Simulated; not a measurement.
**Relaxing ThI4 (P2_1/c) (80 atoms)**

Wanted: the relaxed structure of ThI4 (P2_1/c) (80 atoms) and its electronic structure.

Method: Kohn-Sham DFT, PBE, norm-conserving pseudopotentials, plane waves.

## (1) Starting point

The cell holds 80 atoms: 16 Th and 64 I. Its edges and angles: a = 15.532 Å, b = 16.136 Å, c = 14.283 Å, α = 90.0°, β = 113.8°, γ = 90.0°. It derives from ThI4 (P2_1/c), repeated 2×2×1. ThI4, space group P2_1/c, structure from the Crystallography Open Database, 2 x 2 x 1 conventional cells; every coordinate displaced by a Gaussian of 0.01 Å.

Before any run, some limits are plain. Only the Γ point is sampled, in a cell whose shortest periodic width is 13 Å. The levels lack spin–orbit coupling, which is large for the heavy elements here.

## (2) Single point at the start

A single point comes first, to see the forces before anything moves.

The input, input.yaml:

```yaml
crystal:
  lattice:
    - [15.532, 0.0, 0.0]
    - [0.0, 16.136, 0.0]
    - [-5.77152, 0.0, 13.06465]
  atoms:
    - { symbol: Th, position: [0.00202, 0.00669, 0.18257] }
    - { symbol: Th, position: [0.49616, 0.25733, 0.31666] }
    - { symbol: Th, position: [0.49753, 0.49234, 0.81715] }
    - { symbol: Th, position: [0.00203, 0.24212, 0.68277] }
    [... 70 atom lines left out ...]
    - { symbol: I, position: [0.61318, 0.65421, 0.90113] }
    - { symbol: I, position: [0.88632, 0.90439, 0.59658] }
    - { symbol: I, position: [0.57457, 0.68198, 0.15205] }
    - { symbol: I, position: [0.92361, 0.93127, 0.34886] }
    - { symbol: I, position: [0.9256, 0.81888, 0.84913] }
    - { symbol: I, position: [0.57405, 0.56762, 0.6521] }
kpoints:
  mp_grid: { grid: [1, 1, 1] }
hamiltonian:
  xc: pbe
  pseudopotentials: { kind: nc, accuracy: standard }
scf:
  occupations: { method: gaussian, width: 0.025 }
output:
  forces: true
```

Command:

```sh
$ dft run input.yaml --threads 8 --pin off --max-ram 15872MiB --backend cpu --events-out ev --progress --plain --runs-dir out
```

It took 2.3 min on 8 threads of Arm Neoverse V1, shared host; peak memory 12 GiB.

Numbers from this run:

```yaml
free_energy: -98154.1276 eV
free_energy_per_atom: -1226.9266 eV/atom
scf_cycles: 16
r_m_s_force_component: 0.07738 eV/Å
longest_force: 0.28 eV/Å
fermi_energy: 6.252 eV
```

The r.m.s. force component of 0.077 eV/Å sets the starting point.

Length of the force by element:

| element | coordination | atoms | mean length of the force (eV/Å) | spread | least | most |
| --- | --- | --- | --- | --- | --- | --- |
| I | all | 64 | 0.104 | 0.0527 | 0.0153 | 0.266 |
| Th | all | 16 | 0.175 | 0.0704 | 0.0353 | 0.28 |

## (3) Relaxation

The atoms are relaxed in the fixed cell, aiming at the force tolerance of the input.

Changes to input.yaml since step 2:

```diff
@@ -16 +16,4 @@
   forces: true
+relax:
+  f_tol: 0.03
+  max_steps: 60
```

Wall time 5 min (8 threads); peak memory 12 GiB.

Relaxation path:

| step | energy less that of the first step (eV) | largest force component (eV/Å) |
| --- | --- | --- |
| 1 | 0.0000 | 0.2565 |
| 2 | -0.0667 | 0.1611 |
| 3 | -0.1017 | 0.0072 |
| 4 | -0.1017 | 0.0072 |

The atoms that moved most (Å):

| atom | dx | dy | dz | length |
| --- | --- | --- | --- | --- |
| I39 | 0.043 | -0.018 | 0.059 | 0.075 |
| I37 | -0.032 | 0.029 | -0.033 | 0.054 |
| I78 | 0.039 | 0.031 | 0.022 | 0.054 |
| I58 | 0.021 | 0.016 | 0.047 | 0.054 |
| I38 | 0.020 | 0.015 | 0.045 | 0.052 |
| I73 | -0.046 | 0.013 | -0.010 | 0.049 |
| I48 | 0.036 | -0.028 | 0.016 | 0.049 |
| I57 | -0.008 | 0.029 | -0.035 | 0.046 |

The relaxation changed the energy by -1.27 meV/atom, and atoms moved by 0.032 Å r.m.s., 0.075 Å at most.

## (4) Local order after relaxation

Bonds before and after, by the cutoffs listed below:

| pair | bonds before | bonds after | mean before (Å) | mean after (Å) | spread before (Å) | spread after (Å) |
| --- | --- | --- | --- | --- | --- | --- |
| I-Th | 128 | 128 | 3.201 | 3.207 | 0.058 | 0.054 |

Density 6.00 g/cm³, 40.93 Å³ an atom.

Pair distribution functions g(r), in bins of 0.1 Å:

| r (Å) | total | I-I | I-Th | Th-Th |
| --- | --- | --- | --- | --- |
| 3.05 | 0.00 | 0.00 | 0.00 | 0.00 |
| 3.15 | 5.25 | 0.00 | 16.40 | 0.00 |
| 3.25 | 4.93 | 0.00 | 15.40 | 0.00 |
| 3.35 | 0.00 | 0.00 | 0.00 | 0.00 |
| 3.45 | 0.00 | 0.00 | 0.00 | 0.00 |
| 3.55 | 0.00 | 0.00 | 0.00 | 0.00 |
| 3.65 | 0.96 | 1.51 | 0.00 | 0.00 |
| 3.75 | 1.84 | 2.87 | 0.00 | 0.00 |
| 3.85 | 3.94 | 6.15 | 0.00 | 0.00 |
| 3.95 | 2.52 | 3.93 | 0.00 | 0.00 |
| 4.05 | 1.52 | 2.38 | 0.00 | 0.00 |
| 4.15 | 2.33 | 3.64 | 0.00 | 0.00 |
| 4.25 | 0.73 | 1.14 | 0.00 | 0.00 |
| 4.35 | 0.68 | 1.06 | 0.00 | 0.00 |
| 4.45 | 0.98 | 0.51 | 0.00 | 16.30 |
| 4.55 | 0.00 | 0.00 | 0.00 | 0.00 |
| 4.65 | 0.00 | 0.00 | 0.00 | 0.00 |
| 4.75 | 0.62 | 0.97 | 0.00 | 0.00 |
| 4.85 | 1.07 | 1.68 | 0.00 | 0.00 |
| 4.95 | 0.00 | 0.00 | 0.00 | 0.00 |
| 5.05 | 0.52 | 0.81 | 0.00 | 0.00 |
| 5.15 | 0.24 | 0.00 | 0.00 | 6.08 |
| 5.25 | 0.00 | 0.00 | 0.00 | 0.00 |
| 5.35 | 0.91 | 0.72 | 1.41 | 0.00 |
| 5.45 | 1.75 | 1.37 | 2.74 | 0.00 |
| 5.55 | 1.27 | 0.66 | 2.64 | 0.00 |
| 5.65 | 0.38 | 0.59 | 0.00 | 0.00 |
| 5.75 | 0.45 | 0.08 | 1.24 | 0.00 |
| 5.85 | 1.12 | 1.15 | 1.20 | 0.00 |
| 5.95 | 0.74 | 1.15 | 0.00 | 0.00 |
| 6.05 | 1.78 | 2.22 | 1.12 | 0.00 |
| 6.15 | 2.24 | 1.89 | 3.22 | 0.00 |
| 6.25 | 0.90 | 1.40 | 0.00 | 0.00 |
| 6.35 | 0.91 | 0.41 | 2.02 | 0.00 |
| 6.45 | 0.63 | 0.49 | 0.99 | 0.00 |
| 6.55 | 0.30 | 0.48 | 0.00 | 0.00 |
| 6.65 | 1.46 | 0.89 | 2.76 | 0.00 |
| 6.75 | 1.16 | 0.92 | 1.79 | 0.00 |
| 6.85 | 0.83 | 0.43 | 1.74 | 0.00 |
| 6.95 | 0.81 | 0.84 | 0.85 | 0.00 |
| 7.05 | 0.85 | 0.10 | 2.45 | 0.00 |
| 7.15 | 1.09 | 1.30 | 0.79 | 0.00 |
| 7.25 | 0.99 | 1.17 | 0.77 | 0.00 |
| 7.35 | 1.08 | 1.31 | 0.76 | 0.00 |

Bonds by pair of elements; cutoffs follow the first minimum of g(r), held within bounds set by covalent radii, and pairs that aren't listed don't count as bonded:

| pair A-B | cutoff (Å) | bonds | mean length (Å) | spread (Å) | shortest (Å) | B about A | A about B |
| --- | --- | --- | --- | --- | --- | --- | --- |
| I-Th | 4.04 | 128 | 3.21 | 0.054 | 3.14 | 2 | 8 |

How many atoms have how many bonded neighbours:

| element | mean | 2 | 8 |
| --- | --- | --- | --- |
| I | 2 | 64 | 0 |
| Th | 8 | 0 | 16 |

Bond angles (no mean is given where the spread exceeds 20°):

| angle | count | mean (°) | spread (°) |
| --- | --- | --- | --- |
| I-Th-I | 448 | - | - |
| Th-I-Th | 64 | 93.5 | 7.9 |

First main peaks of g(r), for some of the pairs, lie near 3.86 Å (I-I), 3.20 Å (I-Th) and 4.48 Å (Th-Th). With the cutoffs above, all I atoms have 2 and all Th atoms have 8 bonded neighbours.

## (5) Single point at the relaxed geometry

The electronic structure is read at the final geometry, in a run of its own.

The input, input.yaml:

```yaml
crystal:
  lattice:
    - [15.532, 0.0, 0.0]
    - [0.0, 16.136, 0.0]
    - [-5.77152, 0.0, 13.06465]
  atoms:
    - { symbol: Th, position: [0.00253, 0.00799, 0.1827] }
    - { symbol: Th, position: [0.49738, 0.25783, 0.31754] }
    - { symbol: Th, position: [0.49755, 0.49199, 0.81757] }
    - { symbol: Th, position: [0.00248, 0.24225, 0.68266] }
    [... 70 atom lines left out ...]
    - { symbol: I, position: [0.61601, 0.65407, 0.90273] }
    - { symbol: I, position: [0.88408, 0.90421, 0.59741] }
    - { symbol: I, position: [0.57315, 0.68312, 0.14952] }
    - { symbol: I, position: [0.92673, 0.9332, 0.35051] }
    - { symbol: I, position: [0.92692, 0.81692, 0.85061] }
    - { symbol: I, position: [0.57311, 0.56665, 0.64947] }
kpoints:
  mp_grid: { grid: [1, 1, 1] }
hamiltonian:
  xc: pbe
  pseudopotentials: { kind: nc, accuracy: standard }
scf:
  occupations: { method: gaussian, width: 0.025 }
output:
  forces: true
  stress: true
  populations: intrinsic
  dos:
    method: { smearing: { sigma: 0.08 } }
    de: 0.1
    projected: { site_lists: { I: [I], Th: [Th] } }
  eigenvalues: true
  write_density: true
  write_potential: true
  volumetric_format: npy
```

Run time: 3.2 min. Hardware: 8 threads; peak memory 12 GiB; 25 min of CPU time.

Read from the output:

| Quantity | Value |
| --- | --- |
| free energy | -98154.2293 eV |
| free energy per atom | -1226.9279 eV/atom |
| SCF cycles | 14 |
| pressure | 1.277 GPa |
| r.m.s. force component | 0.00247 eV/Å |
| longest force | 0.0077 eV/Å |
| Fermi energy | 6.243 eV |
| gap (highest filled to lowest empty level) | 1.853 eV |

Intrinsic-atomic-orbital charges by element:

| element | coordination | atoms | mean charge (e) | spread | least | most |
| --- | --- | --- | --- | --- | --- | --- |
| I | all | 64 | -0.0775 | 0.0196 | -0.107 | -0.0565 |
| Th | all | 16 | 0.310 | 2.0e-4 | 0.310 | 0.310 |

States in the cell by windows of 0.5 eV, zero at the Fermi level; the larger projections on atomic orbitals stand beside the total:

| from (eV) | to (eV) | total | I p | Th d |
| --- | --- | --- | --- | --- |
| -10 | -5 | 0.0 | 0.0 | 0.0 |
| -5 | -4.5 | 18.3 | 14.0 | 1.5 |
| -4.5 | -4 | 36.9 | 28.8 | 5.3 |
| -4 | -3.5 | 55.5 | 44.2 | 8.5 |
| -3.5 | -3 | 56.4 | 48.0 | 5.4 |
| -3 | -2.5 | 59.9 | 51.1 | 5.4 |
| -2.5 | -2 | 61.0 | 53.0 | 4.0 |
| -2 | -1.5 | 44.6 | 40.2 | 1.8 |
| -1.5 | -1 | 43.9 | 40.7 | 1.0 |
| -1 | -0.5 | 7.4 | 7.0 | 0.1 |
| -0.5 | 0.5 | 0.0 | 0.0 | 0.0 |
| 0.5 | 1 | 3.8 | 0.3 | 1.3 |

The curve was stored every 0.100 eV, coarse against its broadening of 0.08 eV, so these counts are rough.

Between -26 and -10 eV lie 224 more states.

The stored curve holds about 608 of the 800 electrons; the rest, give or take the few that broadening carries across the Fermi level, lie in deeper levels below its range.

The levels nearest the highest filled one (over half full), pooled over k-points and spins:

| level less the highest filled one (eV) | occupation |
| --- | --- |
| -0.167 | 2 |
| -0.156 | 2 |
| -0.0791 | 2 |
| -0.0278 | 2 |
| -0.0232 | 2 |
| 0 | 2 |
| 1.85 | 0 |
| 1.91 | 0 |
| 1.92 | 0 |
| 1.99 | 0 |
| 2.04 | 0 |
| 2.04 | 0 |

Mean intrinsic-atomic-orbital charges: I -0.08, Th +0.31 e. Charges this small depend on the projection, at times even in sign.

## (6) Results

- energy change in the relaxation: -1.271 meV/atom
- r.m.s. displacement: 0.032 Å
- largest displacement: 0.075 Å
- free energy per atom: -1226.9279 eV/atom
- density: 6.002 g/cm³
- pressure: 1.277 GPa
- r.m.s. force component: 0.00247 eV/Å
- gap (highest filled to lowest empty level): 1.853 eV
- wall time of the 3 DFT runs: 11 min

In words: Relaxation lowers the energy by 1.27 meV/atom and moves atoms by 0.032 Å r.m.s.; the r.m.s. force component goes from 0.077 to 0.0025 eV/Å. By the final cutoffs no bond was broken or made. From the first step to the last the energy fell by 0.102 eV, and the largest move was 0.07 Å (I39). With the cutoffs above, all I atoms have 2 and all Th atoms have 8 bonded neighbours. Between filled and empty levels lie 1.85 eV at Γ alone; the mesh holds the band edges only if they fold onto it, so the gap at this level can be narrower or closed.

[Logs are printed without paths, hosts, clocks, repeated set-up lines and the standing remarks that a program may print on its own settings, such as how far it seeks lower states.]

[Hosts, paths, dates, database ids (printed as entryN), source tags and the programs' standing remarks are cut or masked in the printed files.]
